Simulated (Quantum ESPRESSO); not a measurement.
## Magnetic state of La2Fe2S2O3 from several starts

Wanted: the moments of La2Fe2S2O3 and the energy of each order that was tried.

Main program and level: Quantum ESPRESSO 7.5; PBEsol with U = 4.5 eV on Fe d (ortho-atomic projectors); plane waves with GBRV 1.5 PBEsol potentials, no spin-orbit coupling.

**What experiment says.**

For La2Fe2O3S2, tetragonal layered oxychalcogenide (solid-state synthesised powder, 4 K), “Magnetic and Structural Properties of the Iron Oxychalcogenides La2O2Fe2OM2 (M= S, Se)” (2018, arxiv:1801.00342) gives, by neutron powder diffraction, magnetic Rietveld: moment (ordered Fe2+ moment) 2.32 ± 0.04 μB [moment depends on the assumed non-collinear AFM3 magnetic model].

### 1. Starting point

Symmetry: I4/mmm, No. 139, tetragonal system. The conventional cell has a = 4.048 Å, b = 4.048 Å, c = 18.184 Å, α = 90.00°, β = 90.00°, γ = 90.00°. Nearest to La lie 5 O at 2.37 to 3.31 Å and 4 S at 3.27 Å. Nearest to Fe lie 2 O at 2.02 Å and 4 S at 2.66 Å. Nearest to S lie 4 Fe at 2.66 Å and 4 La at 3.27 Å. Nearest to O lie 4 La at 2.37 Å. Nearest to O lie 4 Fe at 2.02 Å. Farther neighbours and most contacts between anions are not listed.

The cell comes from Materials Project 2023-11-01, a database of computed structures, and need not be the stable phase.

### 2. Run 1 (ferro ++)

The signs are those of the starting moments on the seeded atoms, the atoms that are given a moment.

Input file pw.in:

```
&CONTROL
  calculation = 'scf'
  prefix = 'pwscf'
  outdir = './tmp'
  pseudo_dir = './pseudo'
  disk_io = 'nowf'
/
&SYSTEM
  ibrav = 0
  celldm(1) = 8
  nat = 9
  ntyp = 4
  ecutwfc = 40
  ecutrho = 280
  nbnd = 59
  occupations = 'smearing'
  smearing = 'fd'
  degauss = 0.00367493
  nspin = 2
  starting_magnetization(1) = 0
  starting_magnetization(2) = 0.25
  starting_magnetization(3) = 0
  starting_magnetization(4) = 0
/
&ELECTRONS
  conv_thr = 1.8d-08
  electron_maxstep = 150
  mixing_beta = 0.3
/
ATOMIC_SPECIES
La    138.9055 la_pbesol_v1.uspp.F.UPF
Fe     55.8450 fe_pbesol_v1.5.uspp.F.UPF
S      32.0600 s_pbesol_v1.4.uspp.F.UPF
O      15.9990 o_pbesol_v1.2.uspp.F.UPF
CELL_PARAMETERS alat
  -0.4780716549912    0.4780716549912    2.1477261805371
   0.4780716549912   -0.4780716549912    2.1477261805371
   0.4780716549912    0.4780716549912   -2.1477261805371
ATOMIC_POSITIONS crystal
La      0.1818010000    0.1818010000    0.0000000000
La      0.8181990000    0.8181990000    0.0000000000
Fe      0.5000000000    0.0000000000    0.5000000000
Fe      0.0000000000    0.5000000000    0.5000000000
S       0.4049150000    0.4049150000    0.0000000000
S       0.5950850000    0.5950850000    0.0000000000
O       0.7500000000    0.2500000000    0.5000000000
O       0.2500000000    0.7500000000    0.5000000000
O       0.0000000000    0.0000000000    0.0000000000
K_POINTS automatic
8 8 8 0 0 0
HUBBARD {ortho-atomic}
U Fe-3d 4.5000
```

Launch:

```bash
$ OMP_NUM_THREADS=1 mpirun -n 4 pw.x -nk 4 -in pw.in > pw.out
```

The program printed:

```text
Program PWSCF v.7.5 starts

     Message from routine setup:
     using ibrav=0 with symmetry is DISCOURAGED, use correct ibrav instead

     K-points division:     npool     =       4
     Subspace diagonalization in iterative solution of the eigenvalue problem:

     G-vector sticks info
     --------------------
     sticks:   dense  smooth     PW     G-vecs:    dense   smooth      PW
     Sum        4123    2369    829                79499    34457    7137

     Using Slab Decomposition

     bravais-lattice index     =            0
     lattice parameter (alat)  =       8.0000  a.u.
     unit-cell volume          =    1005.2981 (a.u.)^3
     number of atoms/cell      =            9
     number of atomic types    =            4
     number of electrons       =        84.00
     number of Kohn-Sham states=           59
     kinetic-energy cutoff     =      40.0000  Ry
     charge density cutoff     =     280.0000  Ry
     scf convergence threshold =      1.8E-08
     mixing beta               =       0.3000
     number of iterations used =            8  plain     mixing
     Exchange-correlation= SLA  PW   PSX  PSC
                           (   1   4  10   8   0   0   0)
     Hubbard projectors: ortho-atomic
     Hubbard parameters of DFT+U (Dudarev formulation) in eV:
     U(Fe-3d) =  4.5000

     Internal variables: lda_plus_u =T, lda_plus_u_kind = 0

     Internal variables: orbital_resolved =F, hub_pot_fix =F, apply_U = F

     celldm(1)=   8.000000  celldm(2)=   0.000000  celldm(3)=   0.000000
     celldm(4)=   0.000000  celldm(5)=   0.000000  celldm(6)=   0.000000

     crystal axes: (cart. coord. in units of alat)
               a(1) = (  -0.478072   0.478072   2.147726 )
               a(2) = (   0.478072  -0.478072   2.147726 )
               a(3) = (   0.478072   0.478072  -2.147726 )

     reciprocal axes: (cart. coord. in units 2 pi/alat)
               b(1) = ( -0.000000  1.045868  0.232804 )
               b(2) = (  1.045868 -0.000000  0.232804 )
               b(3) = (  1.045868  1.045868  0.000000 )

     PseudoPot. # 1 for La read from file:
     la_pbesol_v1.uspp.F.UPF
     Pseudo is Ultrasoft + core correction, Zval = 11.0
     Generated by new atomic code, or converted to UPF format
     Using radial grid of  995 points,  8 beta functions with:
                l(1) =   0
                l(2) =   0
                l(3) =   1
                l(4) =   1
                l(5) =   2
                l(6) =   2
                l(7) =   3
                l(8) =   3
     Q(r) pseudized with  8 coefficients,  rinner =    1.700   1.700   1.700
                                                       1.700   1.700   1.700
                                                       1.700

     PseudoPot. # 2 for Fe read from file:
     fe_pbesol_v1.5.uspp.F.UPF
     Pseudo is Ultrasoft + core correction, Zval = 16.0
     Generated by new atomic code, or converted to UPF format
     Using radial grid of  861 points,  6 beta functions with:
                l(1) =   0
                l(2) =   0
                l(3) =   1
                l(4) =   1
                l(5) =   2
                l(6) =   2
     Q(r) pseudized with  8 coefficients,  rinner =    1.000   1.000   1.000
                                                       1.000   1.000

     PseudoPot. # 3 for S  read from file:
     s_pbesol_v1.4.uspp.F.UPF
     Pseudo is Ultrasoft + core correction, Zval =  6.0
     Generated by new atomic code, or converted to UPF format
     Using radial grid of  907 points,  6 beta functions with:
                l(1) =   0
                l(2) =   0
                l(3) =   1
                l(4) =   1
                l(5) =   2
                l(6) =   2
     Q(r) pseudized with  8 coefficients,  rinner =    1.300   1.300   1.300
                                                       1.300   1.300

     PseudoPot. # 4 for O  read from file:
     o_pbesol_v1.2.uspp.F.UPF
     Pseudo is Ultrasoft + core correction, Zval =  6.0
     Generated by new atomic code, or converted to UPF format
     Using radial grid of  737 points,  5 beta functions with:
                l(1) =   0
                l(2) =   0
                l(3) =   1
                l(4) =   1
                l(5) =   2
     Q(r) pseudized with  8 coefficients,  rinner =    0.900   0.900   0.900
                                                       0.900   0.900

     atomic species   valence    mass     pseudopotential
     La               11.00   138.90550     La( 1.00)
     Fe               16.00    55.84500     Fe( 1.00)
     S                 6.00    32.06000     S ( 1.00)
     O                 6.00    15.99900     O ( 1.00)

     Starting magnetic structure
     atomic species   magnetization
     La              0.000
     Fe              0.250
     S               0.000
     O               0.000

     16 Sym. Ops., with inversion, found

   Cartesian axes

     site n.     atom                  positions (alat units)
         1        La     tau(   1) = (  -0.0000000  -0.0000000   0.7809175  )
         2        La     tau(   2) = (   0.0000000   0.0000000   3.5145348  )
         3        Fe     tau(   3) = (   0.0000000   0.4780717   0.0000000  )
         4        Fe     tau(   4) = (   0.4780717   0.0000000   0.0000000  )
         5        S      tau(   5) = (   0.0000000   0.0000000   1.7392931  )
         6        S      tau(   6) = (   0.0000000   0.0000000   2.5561593  )
         7        O      tau(   7) = (   0.0000000   0.4780717   1.0738631  )
         8        O      tau(   8) = (   0.4780717   0.0000000   1.0738631  )
         9        O      tau(   9) = (   0.0000000   0.0000000   0.0000000  )

     number of k points=    59  Fermi-Dirac smearing, width (Ry)=  0.0037
                       cart. coord. in units 2pi/alat
        k(    1) = (   0.0000000   0.0000000   0.0000000), wk =   0.0019531
        k(    2) = (   0.1307335   0.1307335   0.0000000), wk =   0.0078125
        k(    3) = (   0.2614671   0.2614671   0.0000000), wk =   0.0078125
        k(    4) = (   0.3922006   0.3922006   0.0000000), wk =   0.0078125
        k(    5) = (  -0.5229342  -0.5229342   0.0000000), wk =   0.0039062
        [... 54 further k-points ...]

     Dense  grid:    79499 G-vectors     FFT dimensions: (  96,  96,  96)

     Smooth grid:    34457 G-vectors     FFT dimensions: (  75,  75,  75)

     Check: negative core charge=   -0.000017
     Generating pointlists ...
     new r_m :   0.2313 (alat units)  1.8503 (a.u.) for type    1
     new r_m :   0.1972 (alat units)  1.5776 (a.u.) for type    2
     new r_m :   0.2594 (alat units)  2.0750 (a.u.) for type    3
     new r_m :   0.1972 (alat units)  1.5776 (a.u.) for type    4

     Initial potential from superposition of free atoms

     starting charge      81.9411, renormalised to      84.0000

     negative rho (up, down):  7.748E-02 7.748E-02

     STARTING HUBBARD OCCUPATIONS:

     =================== HUBBARD OCCUPATIONS ===================
     ------------------------ ATOM    3 ------------------------
     Tr[ns(  3)] (up, down, total) =   5.00000  0.00000  5.00000
     Atomic magnetic moment for atom   3 =   5.00000
     [... lines left out ...]
     ------------------------ ATOM    4 ------------------------
     Tr[ns(  4)] (up, down, total) =   5.00000  0.00000  5.00000
     Atomic magnetic moment for atom   4 =   5.00000
     [... lines left out ...]
     Number of occupied Hubbard levels =   10.0000

     Atomic wfc used for Hubbard projectors are orthogonalized

     Starting wfcs are   86 randomized atomic wfcs

     Self-consistent Calculation

     iteration #  1     ecut=    40.00 Ry     beta= 0.30
     Davidson diagonalization with overlap
     ethr =  1.00E-02,  avg # of iterations =  4.6

     =================== HUBBARD OCCUPATIONS ===================
     ------------------------ ATOM    3 ------------------------
     Tr[ns(  3)] (up, down, total) =   4.95777  3.70922  8.66698
     Atomic magnetic moment for atom   3 =   1.24855
     [... lines left out ...]
     ------------------------ ATOM    4 ------------------------
     Tr[ns(  4)] (up, down, total) =   4.95777  3.70922  8.66698
     Atomic magnetic moment for atom   4 =   1.24855
     [... lines left out ...]
     Number of occupied Hubbard levels =   17.3340

     negative rho (up, down):  7.521E-02 7.514E-02

     total energy              =    -835.47858642 Ry
     estimated scf accuracy    <      33.72517457 Ry

     total magnetization       =     2.93 Bohr mag/cell
     absolute magnetization    =     3.38 Bohr mag/cell

     iteration #  2     ecut=    40.00 Ry     beta= 0.30
     Davidson diagonalization with overlap
     ethr =  1.00E-02,  avg # of iterations =  7.2

     negative rho (up, down):  6.702E-04 7.304E-04

     total energy              =    -824.63058663 Ry
     estimated scf accuracy    <     546.75450935 Ry

     total magnetization       =     0.11 Bohr mag/cell
     absolute magnetization    =     0.25 Bohr mag/cell

     iteration #  3     ecut=    40.00 Ry     beta= 0.30
     Davidson diagonalization with overlap
     ethr =  1.00E-02,  avg # of iterations =  9.4

     negative rho (up, down):  5.743E-03 5.917E-03

     total energy              =    -849.83143360 Ry
     estimated scf accuracy    <       7.20908775 Ry

     total magnetization       =     5.68 Bohr mag/cell
     absolute magnetization    =     5.86 Bohr mag/cell

     [... further iterations left out ...]

     iteration # 18     ecut=    40.00 Ry     beta= 0.30
     Davidson diagonalization with overlap
     ethr =  1.72E-09,  avg # of iterations =  3.4

     negative rho (up, down):  5.409E-02 5.532E-02

     total energy              =    -850.16901076 Ry
     estimated scf accuracy    <       0.00000047 Ry

     total magnetization       =     8.00 Bohr mag/cell
     absolute magnetization    =     8.04 Bohr mag/cell

     iteration # 19     ecut=    40.00 Ry     beta= 0.30
     Davidson diagonalization with overlap
     ethr =  5.65E-10,  avg # of iterations =  4.3

     negative rho (up, down):  5.408E-02 5.531E-02

     total energy              =    -850.16901207 Ry
     estimated scf accuracy    <       0.00000014 Ry

     total magnetization       =     8.00 Bohr mag/cell
     absolute magnetization    =     8.04 Bohr mag/cell

     iteration # 20     ecut=    40.00 Ry     beta= 0.30
     Davidson diagonalization with overlap
     ethr =  1.72E-10,  avg # of iterations =  3.3

     negative rho (up, down):  5.409E-02 5.532E-02

     total energy              =    -850.16901216 Ry
     estimated scf accuracy    <       0.00000003 Ry

     total magnetization       =     8.00 Bohr mag/cell
     absolute magnetization    =     8.04 Bohr mag/cell

     iteration # 21     ecut=    40.00 Ry     beta= 0.30
     Davidson diagonalization with overlap
     ethr =  3.57E-11,  avg # of iterations =  4.6

     negative rho (up, down):  5.410E-02 5.533E-02

     Magnetic moment per site  (integrated on atomic sphere of radius R)
     atom   1 (R=0.231)  charge=  6.1920  magn=  0.0087
     atom   2 (R=0.231)  charge=  6.1920  magn=  0.0087
     atom   3 (R=0.197)  charge= 13.2367  magn=  3.3513
     atom   4 (R=0.197)  charge= 13.2367  magn=  3.3513
     atom   5 (R=0.259)  charge=  4.7612  magn=  0.1146
     atom   6 (R=0.259)  charge=  4.7612  magn=  0.1146
     atom   7 (R=0.197)  charge=  5.5362  magn=  0.0052
     atom   8 (R=0.197)  charge=  5.5362  magn=  0.0052
     atom   9 (R=0.197)  charge=  5.5667  magn=  0.1898

     End of self-consistent calculation

     =================== HUBBARD OCCUPATIONS ===================
     ------------------------ ATOM    3 ------------------------
     Tr[ns(  3)] (up, down, total) =   4.92309  1.22911  6.15220
     Atomic magnetic moment for atom   3 =   3.69399
     [... lines left out ...]
     ------------------------ ATOM    4 ------------------------
     Tr[ns(  4)] (up, down, total) =   4.92309  1.22911  6.15220
     Atomic magnetic moment for atom   4 =   3.69399
     [... lines left out ...]
     Number of occupied Hubbard levels =   12.3044

     Number of k-points >= 100: set verbosity='high' to print the bands.

     the Fermi energy is    10.9247 ev

!    total energy              =    -850.16901220 Ry
     estimated scf accuracy    <       0.00000001 Ry
     smearing contrib. (-TS)   =      -0.00000000 Ry
     internal energy E=F+TS    =    -850.16901220 Ry

     The total energy is F=E-TS. E is the sum of the following terms:
     one-electron contribution =    -500.07910075 Ry
     hartree contribution      =     293.11821469 Ry
     xc contribution           =    -194.50511659 Ry
     ewald contribution        =    -448.83785978 Ry
     Hubbard energy            =       0.13485022 Ry

     total magnetization       =     8.00 Bohr mag/cell
     absolute magnetization    =     8.04 Bohr mag/cell

     convergence has been achieved in  21 iterations

=------------------------------------------------------------------------------=
   JOB DONE.
=------------------------------------------------------------------------------=
```

Run time: 11 min. Hardware: 4 MPI ranks of Intel Xeon 6975P-C (Granite Rapids), shared host; peak memory 2.1 GiB; 46 min of CPU time.

Spin moment in the atom's sphere by atom:

| atom | spin moment in the atom's sphere (μB) |
| --- | --- |
| La1 | 0.01 |
| La2 | 0.01 |
| Fe3 | 3.35 |
| Fe4 | 3.35 |
| S5 | 0.11 |
| S6 | 0.11 |
| O7 | 0.01 |
| O8 | 0.01 |
| O9 | 0.19 |

Numbers from this step:

| Property | Result |
| --- | --- |
| smearing term TS | 4.44e-8 eV |
| magnetization | 8 μB |
| absolute magnetization | 8.039 μB |
| final state | ferromagnetic |

Spin density in the ac plane of the conventional cell at fractional y = 0.000, with atoms of La and Fe and S and O within 0.2 Å of it.

Values in e/Å³, 24 rows by 14 columns, each cell a mean:
```
0.2 0.1 0.0 0.0 0.2 0.8 2.0 2.0 1.6 0.5 0.1 0.0 0.0 0.1
0.0 0.0 0.0 0.0 0.0 0.0 0.0 0.0 0.0 0.0 0.0 0.0 0.0 0.0
0.0 0.0 0.0 0.0 0.0 0.0 0.0 0.0 0.0 0.0 0.0 0.0 0.0 0.0
0.0 0.0 0.0 0.0 0.0 0.0 0.0 0.0 0.0 0.0 0.0 0.0 0.0 0.0
0.0 0.0 0.0 0.0 0.0 0.0 0.0 0.0 0.0 0.0 0.0 0.0 0.0 0.0
0.0 0.0 0.0 0.0 0.0 0.0 0.0 0.0 0.0 0.0 0.0 0.0 0.0 0.0
0.0 0.0 0.0 0.0 0.0 0.0 0.0 0.0 0.0 0.0 0.0 0.0 0.0 0.0
0.0 0.0 0.0 0.0 0.0 0.0 0.0 0.0 0.0 0.0 0.0 0.0 0.0 0.0
0.0 0.0 0.0 0.0 0.0 0.0 0.0 0.0 0.0 0.0 0.0 0.0 0.0 0.0
0.0 0.0 0.0 0.0 0.0 0.0 0.0 0.0 0.0 0.0 0.0 0.0 0.0 0.0
0.0 0.0 0.0 0.0 0.0 0.1 0.1 0.0 0.1 0.0 0.0 0.0 0.0 0.0
0.0 0.0 0.0 0.0 0.1 0.8 2.9 3.7 1.9 0.4 0.1 0.0 0.0 0.0
0.0 0.0 0.0 0.0 0.1 0.7 1.9 2.1 1.4 0.4 0.1 0.0 0.0 0.0
0.0 0.0 0.0 0.0 0.0 0.0 0.0 0.0 0.0 0.0 0.0 0.0 0.0 0.0
0.0 0.0 0.0 0.0 0.0 0.0 0.0 0.0 0.0 0.0 0.0 0.0 0.0 0.0
0.0 0.0 0.0 0.0 0.0 0.0 0.0 0.0 0.0 0.0 0.0 0.0 0.0 0.0
0.0 0.0 0.0 0.0 0.0 0.0 0.0 0.0 0.0 0.0 0.0 0.0 0.0 0.0
0.0 0.0 0.0 0.0 0.0 0.0 0.0 0.0 0.0 0.0 0.0 0.0 0.0 0.0
0.0 0.0 0.0 0.0 0.0 0.0 0.0 0.0 0.0 0.0 0.0 0.0 0.0 0.0
0.0 0.0 0.0 0.0 0.0 0.0 0.0 0.0 0.0 0.0 0.0 0.0 0.0 0.0
0.0 0.0 0.0 0.0 0.0 0.0 0.0 0.0 0.0 0.0 0.0 0.0 0.0 0.0
0.0 0.0 0.0 0.0 0.0 0.0 0.0 0.0 0.0 0.0 0.0 0.0 0.0 0.0
0.0 0.0 0.0 0.0 0.0 0.0 0.0 0.0 0.1 0.0 0.0 0.0 0.0 0.0
0.3 0.1 0.0 0.0 0.3 1.3 3.6 3.9 2.7 0.7 0.1 0.0 0.1 0.2
```
Columns run along a (4.0 Å), rows up along c (18.2 Å), edges of the conventional cell, whose origin can differ from the input's. Atoms in or near the plane, at fractional coordinates: La at (0.00, 0.18), La at (0.00, 0.82), Fe at (0.50, 0.50), Fe at (0.50, 0.00), S at (0.00, 0.40), S at (0.00, 0.60), O at (0.50, 0.75), O at (0.50, 0.25), O at (0.00, 0.00).

Valence density in the ac plane of the conventional cell at fractional y = 0.000, with atoms of La and Fe and S and O within 0.2 Å of it. It is the smooth field of the valence electrons, not physical close to the nuclei.

Values in e/Å³, 24 rows by 14 columns, each cell a mean:
```
 4  2  1  0  1  3  9 12  6  1  0  1  1  3
 0  0  0  0  0  0  0  0  0  0  0  0  0  0
 0  0  0  0  0  0  0  0  0  0  0  0  0  0
 1  1  1  1  0  0  0  0  0  0  0  1  1  1
 0  1  2  1  0  0  0  0  0  0  1  1  2  0
 1  1  1  0  1  2  4  5  3  1  0  0  1  1
 0  0  0  0  0  1  3  4  2  1  0  0  0  0
 0  0  0  0  0  0  0  0  0  0  0  0  0  0
 1  1  0  0  0  0  0  0  0  0  0  0  1  1
 1  1  1  1  0  0  0  0  0  0  0  1  1  1
 1  1  1  0  0  0  0  1  0  0  0  1  1  1
 0  0  0  0  1  5 14 16 11  2  0  0  0  0
 0  0  0  0  1  3  9 12  7  2  0  0  0  0
 1  1  1  0  0  0  0  0  0  0  0  1  1  1
 1  1  1  1  0  0  0  0  0  0  0  1  1  1
 1  0  0  0  0  0  0  0  0  0  0  0  0  1
 0  0  0  0  0  0  0  0  0  0  0  0  0  0
 0  0  0  0  1  2  4  5  3  1  0  0  0  0
 1  1  1  1  1  1  3  4  2  1  0  1  1  1
 0  1  2  1  0  0  0  0  0  0  1  1  2  0
 1  1  1  0  0  0  0  0  0  0  0  1  1  1
 0  0  0  0  0  0  0  0  0  0  0  0  0  0
 0  0  0  0  0  0  0  1  0  0  0  0  0  0
 5  3  1  1  1  5 14 16 10  2  0  1  2  4
```
Columns run along a (4.0 Å), rows up along c (18.2 Å), edges of the conventional cell, whose origin can differ from the input's. Atoms in or near the plane, at fractional coordinates: La at (0.00, 0.18), La at (0.00, 0.82), Fe at (0.50, 0.50), Fe at (0.50, 0.00), S at (0.00, 0.40), S at (0.00, 0.60), O at (0.50, 0.75), O at (0.50, 0.25), O at (0.00, 0.00).

(Continued in part 2 of 3.)

[Logs and program files are shortened in this print: banners, set-up blocks, solver, clock and traceback lines can be left out without a mark of their own.]

[Logs are printed without paths, hosts, clocks, repeated set-up lines and the standing remarks that a program may print on its own settings, such as how far it seeks lower states.]

[Hosts, paths, dates, database ids (printed as entryN), source tags and the programs' standing remarks are cut or masked in the printed files.]

[Where a cell is said to come from a database of computed structures, the database is the Materials Project.]
